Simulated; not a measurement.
## The vacancy V_Li (site 2) in Li5SbO5 (C2/m) at charge +1

One charge state (+1) of a vacancy in Li5SbO5 (C2/m), run in a cell of 88 host atoms with 1 Li taken out.

Calculated with an electronic-structure code; plane-wave PAW DFT, PBEsol; relaxation and single points of a defect supercell at fixed charge in a uniform background.

**1. Set-up**

The cell holds 87 atoms: 39 Li, 8 Sb and 40 O. Cell: a = 10.478 Å, b = 10.478 Å, c = 11.601 Å, α = 107.4°, β = 107.4°, γ = 45.2°. It derives from Li5SbO5 (space group C2/m). Nearest the centre at fractional (0.500, 0.500, 0.750): O83 at 1.95 Å, O22 at 1.95 Å, O20 at 2.12 Å, O86 at 2.12 Å, Li78 at 2.64 Å, Li16 at 2.64 Å, Sb72 at 2.90 Å, Sb82 at 2.90 Å. The cell carries charge +1.

Coordinates:

```xyz
87
Lattice="9.6725 -4.0286 -0.0043 9.6725 4.0286 -0.0043 -3.7619 0.0000 10.9737" Properties=species:S:1:pos:R:3 pbc="T T T"
Li    1.5529    0.0000    3.6041
Li   -0.9405    0.0000    2.7434
Li    5.0423    0.0000    4.7159
Li    2.7493    0.0000    0.7667
Li    6.2387    0.0000    1.8784
Sb    0.0000    0.0000    0.0000
O    -0.1504    0.0000    4.5302
O     4.8363    0.0000   -0.0021
O     6.8633    0.0000    3.7355
O     0.9282    0.0000    1.7471
O     7.9420    0.0000    0.9524
Li   -0.3281    0.0000    9.0909
Li   -2.8214    0.0000    8.2302
Li    3.1614    0.0000   10.2027
Li    0.8683    0.0000    6.2535
Li    4.3578    0.0000    7.3653
Sb   -1.8809    0.0000    5.4868
O    -2.0313    0.0000   10.0170
O     2.9553    0.0000    5.4847
O     4.9824    0.0000    9.2223
O    -0.9527    0.0000    7.2339
O     6.0611    0.0000    6.4392
Li    6.3891    2.0143    3.6020
Li    3.8958    2.0143    2.7413
Li    9.8786    2.0143    4.7137
Li    7.5855    2.0143    0.7645
Li   11.0750    2.0143    1.8763
Sb    4.8363    2.0143   -0.0021
O     4.6858    2.0143    4.5281
O     9.6725    2.0143   -0.0043
O    11.6996    2.0143    3.7333
O     5.7645    2.0143    1.7450
O    12.7783    2.0143    0.9502
Li    4.5082    2.0143    9.0888
Li    2.0149    2.0143    8.2281
Li    7.9977    2.0143   10.2006
Li    5.7046    2.0143    6.2514
Li    9.1941    2.0143    7.3631
Sb    2.9553    2.0143    5.4847
O     2.8049    2.0143   10.0149
O     7.7916    2.0143    5.4826
O     9.8187    2.0143    9.2202
O     3.8836    2.0143    7.2318
O    10.8974    2.0143    6.4371
Li    6.3891   -2.0143    3.6020
Li    3.8958   -2.0143    2.7413
Li    9.8786   -2.0143    4.7137
Li    7.5855   -2.0143    0.7645
Li   11.0750   -2.0143    1.8763
Sb    4.8363   -2.0143   -0.0021
O     4.6858   -2.0143    4.5281
O     9.6725   -2.0143   -0.0043
O    11.6996   -2.0143    3.7333
O     5.7645   -2.0143    1.7450
O    12.7783   -2.0143    0.9502
Li    4.5082   -2.0143    9.0888
Li    2.0149   -2.0143    8.2281
Li    7.9977   -2.0143   10.2006
Li    5.7046   -2.0143    6.2514
Li    9.1941   -2.0143    7.3631
Sb    2.9553   -2.0143    5.4847
O     2.8049   -2.0143   10.0149
O     7.7916   -2.0143    5.4826
O     9.8187   -2.0143    9.2202
O     3.8836   -2.0143    7.2318
O    10.8974   -2.0143    6.4371
Li   11.2254    0.0000    3.5999
Li    8.7321    0.0000    2.7391
Li   14.7149    0.0000    4.7116
Li   12.4218    0.0000    0.7624
Li   15.9112    0.0000    1.8742
Sb    9.6725    0.0000   -0.0043
O     9.5221    0.0000    4.5259
O    14.5088    0.0000   -0.0064
O    16.5359    0.0000    3.7312
O    10.6008    0.0000    1.7428
O    17.6145    0.0000    0.9481
Li    9.3445    0.0000    9.0867
Li   12.8339    0.0000   10.1984
Li   10.5408    0.0000    6.2492
Li   14.0303    0.0000    7.3610
Sb    7.7916    0.0000    5.4826
O     7.6412    0.0000   10.0127
O    12.6279    0.0000    5.4804
O    14.6549    0.0000    9.2180
O     8.7198    0.0000    7.2296
O    15.7336    0.0000    6.4349
```

Screening for the image-charge correction: ε∞ = (3.28, 3.42, 3.24), ε0 = principal values (10.17, 11.71, 14.19), from a response run on this crystal (DFPT, PBEsol) at that run's own cell.

The cell's shortest repeat is 8.1 Å.

The total moment is held at 2 μB.

**2. Geometry, PBEsol**

Random displacements of about 0.05 Å break the site symmetry at the start, so that the relaxation can reach a distorted minimum if there is one. Forces are taken at one point at (¼, ¼, ¼). The cell holds 1 electron fewer than the neutral one, with a uniform background that keeps it neutral on the whole. The moment is locked at 2 μB to get this spin state; other moments, where tried, are runs of their own.

A first try with fixed occupations did not converge (125 cycles in all, 4.3 min). This run has a Fermi–Dirac width of 0.01 eV.

Input file qp1_M2.relax_smeared/input.yaml:

```yaml
crystal:
  lattice:
    - [4.83626049, -2.01428815, -0.002135]
    - [4.83626049, 2.01428815, -0.002135]
    - [-1.88092547, 0.0, 5.48682516]
  atoms:
    - { symbol: Li, position: [0.28832333, 0.28832333, 0.65709259] }
    - { symbol: Li, position: [0.0, 0.0, 0.5] }
    - { symbol: Li, position: [0.6885477, 0.6885477, 0.86002782] }
    - { symbol: Li, position: [0.3114523, 0.3114523, 0.13997218] }
    - { symbol: Li, position: [0.71167667, 0.71167667, 0.34290741] }
    - { symbol: Sb, position: [0.0, 0.0, 0.0] }
    - { symbol: O, position: [0.14502679, 0.14502679, 0.82576217] }
    - { symbol: O, position: [0.5, 0.5, 0.0] }
    - { symbol: O, position: [0.84208943, 0.84208943, 0.68146151] }
    - { symbol: O, position: [0.15791057, 0.15791057, 0.31853849] }
    - { symbol: O, position: [0.85497321, 0.85497321, 0.17423783] }
  supercell: [2, 2, 2]
  defects: [{ vacancy: 78 }]
total_charge: 1
basis:
  ecutwfc: 420
  xc_grid: 2
hamiltonian:
  xc: pbesol
kpoints:
  mp_grid: { grid: [1, 1, 1], shift: [0.25, 0.25, 0.25] }
magnetization:
  spin_polarized: true
  initial_magnetization: 2
  spin_locking: { lock_magnetization: hard }
scf:
  occupations: { method: fermi_dirac, width: 0.01 }
  max_iter: 60
output:
  forces: true
  charged_corrections:
    epsilon: [3.28, 3.42, 3.24]
    static_epsilon: [[14.06, 0.0, 0.71], [0.0, 11.71, 0.0], [0.71, 0.0, 10.3]]
relax:
  f_tol: 0.02
  max_steps: 80
  random_displacement: { amplitude: 0.05, seed: 5324 }
checkpoint:
  write: "../qp1_M2.relax_smeared.run"
  compress: false
  write_wavefunctions: true
  write_every: 100000
```

Command:

```bash
$ dft run input.yaml --threads 4 --pin off --max-ram 7536MiB --backend cpu --events-out ev --progress --plain --runs-dir out
```

Numbers of over 12 decimals in the logs are rounded to 6 here.

What it wrote:

```text
[... repeated set-up lines and file paths are left out, and long positions are rounded to six places ...]
Engine: dft, aarch64-unknown-linux-gnu
Pseudopotentials: kind: paw
Pseudopotential: Li, paw, valence charge 3, recommended cutoff 420 eV (normal), Li.paw
Pseudopotential: Sb, paw, valence charge 15, recommended cutoff 420 eV (normal), Sb.paw
Pseudopotential: O, paw, valence charge 6, recommended cutoff 420 eV (normal), O.paw
Functional definition: PBEsol
  exchange = pbesol_x
  correlation = pbesol_c
Crystal: 87 atoms, lattice volume = 855.080 Å³
Basis set: ecut = 420 eV, 16739 PW (Γ), exchange–correlation on 144×144×160 points (8 copies of the dense FFT grid, shifted against one another)
Bands: 326, of which v1, the nominal top of the filled ones, is band 238 counted from 1 (237 counted from 0)
Symmetry: 1 space group operations
k-points: 1
Non-local potential: Li, projectors of the file, l = 0: 3, l = 1: 2, l = 2: 1
Non-local potential: Sb, projectors of the file, l = 0: 2, l = 1: 2, l = 2: 2, l = 3: 2
Non-local potential: O, projectors of the file, l = 0: 2, l = 1: 2, l = 2: 1
PAW form: soft (Blöchl's): semilocal exchange-correlation on the pseudo side does not see the compensation charge
PAW frozen core: Sb, regenerated for the run's functional, and the local potential with it (the file was generated under x = pbe(κ = 0.804, μ = 0.219515), c = pbe(β = 0.066725))
PAW frozen core: O, regenerated for the run's functional, and the local potential with it (the file was generated under x = pbe(κ = 0.804, μ = 0.219515), c = pbe(β = 0.066725))
PAW one-centre angular grid: Li, 110 points (default); XC on 64 Gauss nodes
PAW one-centre angular grid: Sb, 590 points (default); XC on 64 Gauss nodes
PAW one-centre angular grid: O, 110 points (default); XC on 64 Gauss nodes
Initial density: superposition of atomic densities (chi_scale 0.1, normalization cell, long waves kept (reshape's long-wave potential 0.25 eV rms))
Starting moments: Σ|m| = 2 μB on 87 of 87 sites
Initial wavefunctions: pseudopotential atomic-orbital guess
Functional: x = pbesol(κ = 0.804, μ = 0.123457), c = pbesol(β = 0.046)
SCF iter   1: F=—  HF=-81699.572232 eV  |F-HF|=—  |Δ(HF+E_count)|=         —  Δρ=4.44e-2 (↑3.87e-2 ↓4.44e-2)  dr2=6.44e1  dr2_m=8.35e-1  M=2.000 μB ∫|m|=2.062 μB  β_m=0.30  ethr=3.10e-3  ⟨swp⟩=5.0  Hψ=2566  notcnv=0  defer=104
preconditioner: auto → Resta (q_TF=auto, 2.475 Å⁻¹)  ε∞=3.2  [insulator: Δε(μ)=0.216 eV  Ē_g=15.261 eV  σ=0.010 eV  W_gap=1.00  n_scr=210 (ndim 8)  ℏωp=22.6 eV  f_vac=0.000  D(μ)=0.00/eV (n_scr^D=0)  ε∞_Penn≈3.2]
spin=Collinear: Resta preconditioning applied to the charge; magnetization (m = ρ↑ − ρ↓) channel mixes plain (no charge-response kernel on spin).
SCF iter   2: F=—  HF=-81688.230891 eV  |F-HF|=—  |Δ(HF+E_count)|=    1.13e1  Δρ=3.31e-2 (↑2.55e-2 ↓3.31e-2)  dr2=2.99e1  dr2_m=8.21e-1  M=2.000 μB ∫|m|=2.111 μB  β_m=0.44  ethr=3.10e-3  ⟨swp⟩=2.0  Hψ=897  notcnv=0  defer=166
SCF iter   3: F=—  HF=-81684.804315 eV  |F-HF|=—  |Δ(HF+E_count)|=    3.43e0  Δρ=3.04e-2 (↑1.69e-2 ↓3.04e-2)  dr2=2.06e1  dr2_m=8.93e-1  M=2.000 μB ∫|m|=2.186 μB  β_m=0.46  ethr=3.10e-3  ⟨swp⟩=2.0  Hψ=1001  notcnv=0  defer=167
SCF iter   4: F=—  HF=-81681.668944 eV  |F-HF|=—  |Δ(HF+E_count)|=    3.14e0  Δρ=1.80e-2 (↑7.31e-3 ↓1.80e-2)  dr2=6.95e0  dr2_m=4.35e-1  M=2.000 μB ∫|m|=2.200 μB  β_m=0.48  ethr=3.10e-3  ⟨swp⟩=2.5  Hψ=778  notcnv=0  defer=167
SCF iter   5: F=—  HF=-81681.369251 eV  |F-HF|=—  |Δ(HF+E_count)|=   3.00e-1  Δρ=1.84e-2 (↑5.45e-3 ↓1.84e-2)  dr2=6.17e0  dr2_m=4.69e-1  M=2.000 μB ∫|m|=2.204 μB  β_m=0.39  ethr=1.46e-3  ⟨swp⟩=2.5  Hψ=1001  notcnv=0  defer=166
SCF iter   6: F=—  HF=-81681.044321 eV  |F-HF|=—  |Δ(HF+E_count)|=   3.25e-1  Δρ=1.20e-2 (↑2.73e-3 ↓1.20e-2)  dr2=2.76e0  dr2_m=2.76e-1  M=2.000 μB ∫|m|=2.245 μB  β_m=0.61  ethr=1.30e-3  ⟨swp⟩=2.0  Hψ=589  notcnv=0  defer=166
SCF iter   7: F=—  HF=-81681.146871 eV  |F-HF|=—  |Δ(HF+E_count)|=   1.03e-1  Δρ=1.01e-2 (↑3.37e-3 ↓1.01e-2)  dr2=2.01e0  dr2_m=1.30e-1  M=2.000 μB ∫|m|=2.204 μB  β_m=0.49  ethr=5.79e-4  ⟨swp⟩=2.0  Hψ=783  notcnv=0  defer=166
SCF iter   8: F=—  HF=-81681.060259 eV  |F-HF|=—  |Δ(HF+E_count)|=   8.66e-2  Δρ=9.50e-3 (↑1.64e-3 ↓9.50e-3)  dr2=1.27e0  dr2_m=1.43e-1  M=2.000 μB ∫|m|=2.215 μB  β_m=0.40  ethr=4.22e-4  ⟨swp⟩=2.0  Hψ=741  notcnv=0  defer=166
SCF iter   9: F=—  HF=-81680.994248 eV  |F-HF|=—  |Δ(HF+E_count)|=   6.60e-2  Δρ=4.35e-3 (↑9.48e-4 ↓4.35e-3)  dr2=2.69e-1  dr2_m=3.57e-2  M=2.000 μB ∫|m|=2.195 μB  β_m=0.44  ethr=2.66e-4  ⟨swp⟩=2.0  Hψ=515  notcnv=0  defer=166
SCF iter  10: F=—  HF=-81681.017409 eV  |F-HF|=—  |Δ(HF+E_count)|=   2.32e-2  Δρ=7.40e-3 (↑8.29e-4 ↓7.40e-3)  dr2=9.70e-1  dr2_m=1.01e-1  M=2.000 μB ∫|m|=2.221 μB  β_m=0.37  ethr=5.65e-5  ⟨swp⟩=2.0  Hψ=684  notcnv=0  defer=166  recentre
SCF iter  11: F=—  HF=-81681.000626 eV  |F-HF|=—  |Δ(HF+E_count)|=   1.68e-2  Δρ=3.90e-3 (↑6.35e-4 ↓3.90e-3)  dr2=2.10e-1  dr2_m=2.95e-2  M=2.000 μB ∫|m|=2.199 μB  β_m=0.34  ethr=5.65e-5  ⟨swp⟩=2.0  Hψ=516  notcnv=0  defer=166
SCF iter  12: F=—  HF=-81680.995432 eV  |F-HF|=—  |Δ(HF+E_count)|=   5.19e-3  Δρ=2.07e-3 (↑4.56e-4 ↓2.07e-3)  dr2=5.00e-2  dr2_m=8.44e-3  M=2.000 μB ∫|m|=2.195 μB  β_m=0.32  ethr=4.41e-5  ⟨swp⟩=2.0  Hψ=627  notcnv=0  defer=166
SCF iter  13: F=—  HF=-81680.997892 eV  |F-HF|=—  |Δ(HF+E_count)|=   2.46e-3  Δρ=1.45e-3 (↑3.11e-4 ↓1.45e-3)  dr2=2.96e-2  dr2_m=3.78e-3  M=2.000 μB ∫|m|=2.193 μB  β_m=0.34  ethr=1.05e-5  ⟨swp⟩=2.0  Hψ=574  notcnv=0  defer=166
SCF iter  14: F=—  HF=-81680.998336 eV  |F-HF|=—  |Δ(HF+E_count)|=   4.44e-4  Δρ=1.13e-3 (↑2.06e-4 ↓1.13e-3)  dr2=1.88e-2  dr2_m=2.25e-3  M=2.000 μB ∫|m|=2.193 μB  β_m=0.32  ethr=6.21e-6  ⟨swp⟩=2.0  Hψ=502  notcnv=0  defer=166
SCF iter  15: F=—  HF=-81680.998097 eV  |F-HF|=—  |Δ(HF+E_count)|=   2.39e-4  Δρ=4.68e-4 (↑1.10e-4 ↓4.68e-4)  dr2=3.49e-3  dr2_m=4.30e-4  M=2.000 μB ∫|m|=2.192 μB  β_m=0.34  ethr=3.95e-6  ⟨swp⟩=1.5  Hψ=487  notcnv=0  defer=166
SCF iter  16: F=—  HF=-81680.997941 eV  |F-HF|=—  |Δ(HF+E_count)|=   1.56e-4  Δρ=2.75e-4 (↑7.17e-5 ↓2.75e-4)  dr2=1.31e-3  dr2_m=1.39e-4  M=2.000 μB ∫|m|=2.192 μB  β_m=0.31  ethr=7.33e-7  ⟨swp⟩=1.5  Hψ=721  notcnv=0  defer=166
SCF iter  17: F=—  HF=-81680.997942 eV  |F-HF|=—  |Δ(HF+E_count)|=   6.80e-7  Δρ=9.29e-5 (↑4.43e-5 ↓9.29e-5)  dr2=1.14e-4  dr2_m=1.67e-5  M=2.000 μB ∫|m|=2.191 μB  β_m=0.36  ethr=2.75e-7  ⟨swp⟩=1.0  Hψ=486  notcnv=0  defer=166
[...]
SCF iter  10: F=—  HF=-81682.544794 eV  |F-HF|=—  |Δ(HF+E_count)|=   4.31e-7  Δρ=5.98e-6 (↑4.00e-6 ↓5.98e-6)  dr2=1.70e-6  dr2_m=2.94e-8  M=2.000 μB ∫|m|=2.207 μB  β_m=0.67  ethr=6.65e-10  ⟨swp⟩=2.0  Hψ=591  notcnv=0  defer=166
SCF iter  11: F=—  HF=-81682.544794 eV  |F-HF|=—  |Δ(HF+E_count)|=   2.28e-7  Δρ=4.64e-6 (↑1.82e-6 ↓4.64e-6)  dr2=7.31e-7  dr2_m=4.21e-8  M=2.000 μB ∫|m|=2.207 μB  β_m=0.77  ethr=3.57e-10  ⟨swp⟩=2.0  Hψ=697  notcnv=0  defer=166
SCF iter  12: F=—  HF=-81682.544794 eV  |F-HF|=—  |Δ(HF+E_count)|=   1.26e-7  Δρ=7.27e-6 (↑2.34e-6 ↓7.27e-6)  dr2=8.45e-7  dr2_m=6.94e-8  M=2.000 μB ∫|m|=2.207 μB  β_m=0.60  ethr=1.54e-10  ⟨swp⟩=2.0  Hψ=722  notcnv=0  defer=166
SCF iter  13: F=—  HF=-81682.544794 eV  |F-HF|=—  |Δ(HF+E_count)|=   3.46e-8  Δρ=3.94e-6 (↑1.22e-6 ↓3.94e-6)  dr2=4.48e-7  dr2_m=2.47e-8  M=2.000 μB ∫|m|=2.207 μB  β_m=0.52  ethr=1.54e-10  ⟨swp⟩=2.0  Hψ=680  notcnv=0  defer=166
SCF iter  14: F=—  HF=-81682.544794 eV  |F-HF|=—  |Δ(HF+E_count)|=   1.07e-8  Δρ=2.42e-6 (↑9.51e-7 ↓2.42e-6)  dr2=1.57e-7  dr2_m=8.48e-9  M=2.000 μB ∫|m|=2.207 μB  β_m=0.47  ethr=9.42e-11  ⟨swp⟩=1.0  Hψ=486  notcnv=0  defer=166
iter 15 did not close the SCF: its close was put off for a magnetic moment that had not settled (scf_convergence_deferred on its scf_iter line)
SCF iter  15: F=-81682.544794 eV  HF=-81682.544794 eV  |F-HF|=1.78e-8  |Δ(HF+E_count)|=   1.04e-8  Δρ=1.11e-6 (↑5.56e-7 ↓1.11e-6)  dr2=3.96e-8  dr2_m=2.49e-9  M=2.000 μB ∫|m|=2.207 μB  β_m=0.53  ethr=2.10e-11  ⟨swp⟩=3.0  Hψ=1268  notcnv=0
iter 16 did not close the SCF: its close was put off for a magnetic moment that had not settled (scf_convergence_deferred on its scf_iter line)
SCF iter  16: F=-81682.544794 eV  HF=-81682.544794 eV  |F-HF|=2.83e-8  |Δ(HF+E_count)|=   4.02e-9  Δρ=1.20e-6 (↑4.85e-7 ↓1.20e-6)  dr2=4.00e-8  dr2_m=2.57e-9  M=2.000 μB ∫|m|=2.207 μB  β_m=0.51  ethr=8.31e-12  ⟨swp⟩=1.5  Hψ=1248  notcnv=0
iter 17 did not close the SCF: its close was put off for a magnetic moment that had not settled (scf_convergence_deferred on its scf_iter line)
SCF iter  17: F=-81682.544794 eV  HF=-81682.544794 eV  |F-HF|=5.88e-9  |Δ(HF+E_count)|=  9.02e-10  Δρ=9.02e-7 (↑3.38e-7 ↓9.02e-7)  dr2=1.12e-8  dr2_m=1.97e-9  M=2.000 μB ∫|m|=2.207 μB  β_m=0.51  ethr=8.31e-12  ⟨swp⟩=1.0  Hψ=1157  notcnv=0
SCF iter  18: F=-81682.544794 eV  HF=-81682.544794 eV  |F-HF|=2.85e-9  |Δ(HF+E_count)|=  8.73e-10  Δρ=4.34e-7 (↑2.31e-7 ↓4.34e-7)  dr2=4.97e-9  dr2_m=2.89e-10  M=2.000 μB ∫|m|=2.207 μB  ethr=2.36e-12  ⟨swp⟩=1.0  Hψ=1300  notcnv=0
SCF 6 converged in 18 iterations: F = -81682.544794 eV  dr2 = 4.97e-9
relax step   6: F+E_penalty+E_count = -81682.54479409 eV  Δ(F+E_penalty+E_count) = -6.791e-4 eV  max|allowed force component| = 3.902e-3 eV/Å  Δτ_max = 0.0156 Å  (18 SCF iters, accepted)
NSCF: frozen V_eff on 1 k-points
the band table was solved once a step of the walk had ended and its energy, with any forces and stress, was formed, with the checks that follow a solve (2736 applications of the Hamiltonian). They found nothing against the state; [...]
SCF converged after 18 iterations
Stability checked in part: among states of this total moment the steps that led to this state did not find it unstable. No probe was made; neither looks for a lower state of another moment (fixed_total_moment; see scf.lower_state_search)
Magnetization: 2.0000 μB (239.0000 up, 237.0000 down)
Absolute magnetization: 2.2076 μB (∫|ρ↑−ρ↓|, with the PAW one-centre terms)
Spin contamination: 0.0018 ħ² per cell (⟨S²⟩ above its minimum at these occupations)
Per-site moments (μB) at R_I (Å): [(-0.000256766, 0.805248), (-7.897456118810615e-5, 0.805984), (0.000835621, 0.807534), [... 84 left out ...]
Free energy (F): -81682.544794 eV
Harris-Foulkes:  -81682.544794 eV  (|F-HF|=2.85e-9)
Internal energy: -81682.525385 eV  (E = F + TS)
E sigma→0 (E₀):  -81682.535090 eV
Entropy (-TS):   -0.019409 eV (-0.223 meV/atom)
Fermi energy:    4.754714 (↑ 6.562750, ↓ 4.754689) eV
--- Per-component energies (eV) ---
  E_band       = -5075.476870
  E_kinetic    = 9587.421191
  E_local      = -36388.049010  (includes V_loc(G=0)·N_el)
  E_nonlocal   = 3634.800218
  E_hartree    = 14574.812088
  E_xc         = -4456.162961
  E_vxc        = -5090.438036  (∫ρ·V_xc dr)
  E_paw        = -42935.801368  (= ΣΔE_a)
  E_vpaw       = -5968.933073  (= ΣTr[D̂ρ^β])
  E_aug_tail   = 0.098181  (compensation charges beyond the density's cutoff)
  E_ewald      = -25703.710096
  E_core_change = 4.066372  (= ΣΔE_core)
  E_smearing   = -0.019409  (= −TS)
  E_closure    = 0.000000  (closes the sum)
  E_deformation_potential = 16.289231  (in the stress; not in F)
  Σ components = -81682.544794   (vs F -81682.544794, Δ=0.00e0)
--- Forces (eV/Å), atoms counted from 1 ---
  atom   1  Li     0.00045314    -0.00032884    -0.00013276
  atom   2  Li     0.00000571    -0.00081427     0.00034265
  [... 13 atoms left out ...]
  atom  16  Li     0.00176408     0.00113082    -0.00031373
  [... 3 atoms left out ...]
  atom  20  O      0.00165044    -0.00079802     0.00044943
  [... 1 atom left out ...]
  atom  22  O      0.00093955    -0.00090084    -0.00000870
  [... 13 atoms left out ...]
  atom  36  Li     0.00060783     0.00101256     0.00105027
  [... 21 atoms left out ...]
  atom  58  Li     0.00044732    -0.00019546     0.00085124
  [... 13 atoms left out ...]
  atom  72  Sb    -0.00320743     0.00119795     0.00204807
  [... 5 atoms left out ...]
  atom  78  Li    -0.00130687     0.00040861     0.00119896
  [... 3 atoms left out ...]
  atom  82  Sb     0.00203486     0.00097845    -0.00388839
  atom  83  O     -0.00107557    -0.00076128     0.00019620
  [... 2 atoms left out ...]
  atom  86  O     -0.00160689    -0.00029247     0.00116940
  [... 1 atom left out ...]
  max |Σ_I F_I| component: 8.21e-6 eV/Å
--- Charged-cell corrections in eV (Makov–Payne, q = +1.000 e, ε = [[14.060, 0.000, 0.710], [0.000, 11.710, 0.000], [0.710, 0.000, 10.300]]) ---
  F (periodic)     = -81682.544794  (uncorrected; the corrections below are reported, never added to it)
  E_corr1          = +0.174125  (monopole, q²α_M/2ε̄L, of the cell on which ε is isotropic)
  F Makov-Payne    = -81682.370669  (F + E_corr1; no measured alignment; for a localised charge, not one spread in a band: unchecked)
  no potential alignment in this run, which stands beside a crystal: run the host's input off dft write-host-input, and read the two finished runs by dft place-levels (neither reads a slab, a wire or a sheet, whose cell leaves a vacuum)
--- Band table (eV) ---
  k-point 0 ↑: bands = ["-37.5491", "-37.5470", "-37.4964", "-37.4837", [... 318 left out ...] "17.1210", "17.1262", "17.3054", "17.3941"]
  k-point 0 ↓: bands = ["-37.5501", "-37.5480", "-37.5002", "-37.4847", [... 318 left out ...] "17.1296", "17.1446", "17.3178", "17.4088"]
--- Relaxed structure (6 steps of the walk, 6 accepted, 0 SCFs on fresh bases) ---
  F+E_penalty+E_count = -81682.54479409 eV   max|allowed force component| = 3.902e-3 eV/Å
  atoms:
    - { symbol: Li, position: [0.146663, 0.146826, 0.329864] }
    - { symbol: Li, position: [0.000717, -0.000903, 0.249624] }
    [... 13 atoms left out ...]
    - { symbol: Li, position: [0.366664, 0.366500, 0.679238] }
    [... 3 atoms left out ...]
    - { symbol: O, position: [0.416610, 0.412761, 0.849156] }
    [... 1 atom left out ...]
    - { symbol: O, position: [0.425102, 0.424756, 0.576279] }
    [... 13 atoms left out ...]
    - { symbol: Li, position: [0.344799, 0.838488, 0.927374] }
    [... 21 atoms left out ...]
    - { symbol: Li, position: [0.838833, 0.345198, 0.927912] }
    [... 13 atoms left out ...]
    - { symbol: Sb, position: [0.498558, 0.498671, -0.001621] }
    [... 5 atoms left out ...]
    - { symbol: Li, position: [0.633281, 0.633137, 0.820010] }
    [... 3 atoms left out ...]
    - { symbol: Sb, position: [0.501129, 0.501259, 0.500895] }
    - { symbol: O, position: [0.575260, 0.574493, 0.922988] }
    [... 2 atoms left out ...]
    - { symbol: O, position: [0.586461, 0.583790, 0.650105] }
    [... 1 atom left out ...]
```

Wall time 5.8 min (4 threads of Arm Neoverse V1, shared host); peak memory 3.3 GiB.

Step by step:

```csv
step,energy less that of the first step (eV),largest force component (eV/Å)
1,0.0000,1.9555
2,-1.1240,1.1302
3,-1.5003,0.2174
4,-1.5368,0.0542
5,-1.5461,0.0215
6,-1.5468,0.0039
```

The atoms that moved most (Å, from the sites as typed, ahead of the random displacement, the mean shift of all atoms taken out):

```csv
atom,dx,dy,dz,length
O74,-0.020,0.000,0.234,0.235
O19,0.020,0.000,-0.234,0.234
Li78,-0.179,-0.001,-0.090,0.200
Li16,0.179,-0.001,0.089,0.200
O20,-0.154,-0.016,0.097,0.183
O86,0.154,-0.011,-0.097,0.182
O8,-0.008,0.000,-0.181,0.181
O84,0.008,0.000,0.181,0.181
```

The largest force component ends at 0.0039 eV/Å, within the tolerance of 0.02 eV/Å. The energy fell by 1.55 eV, counted from the randomly displaced start.

Neighbours of the ideal centre at the end:

```csv
atom,distance (Å)
O83,2.059
O22,2.066
O20,2.298
O86,2.301
Li78,2.437
Li16,2.441
Sb72,2.890
Sb82,2.897
```

(Continued in part 2 of 2.)

[Logs are printed without paths, hosts, clocks, repeated set-up lines and the standing remarks that a program may print on its own settings, such as how far it seeks lower states.]

[Hosts, paths, dates, database ids (printed as entryN), source tags and the programs' standing remarks are cut or masked in the printed files.]

[A defect's name tells the site on which it was built; relaxed atoms can leave that site.]

[For some hosts the program warned that the k-mesh of the response run may be too coarse for force constants and the static dielectric constant; such warnings are not shown here.]
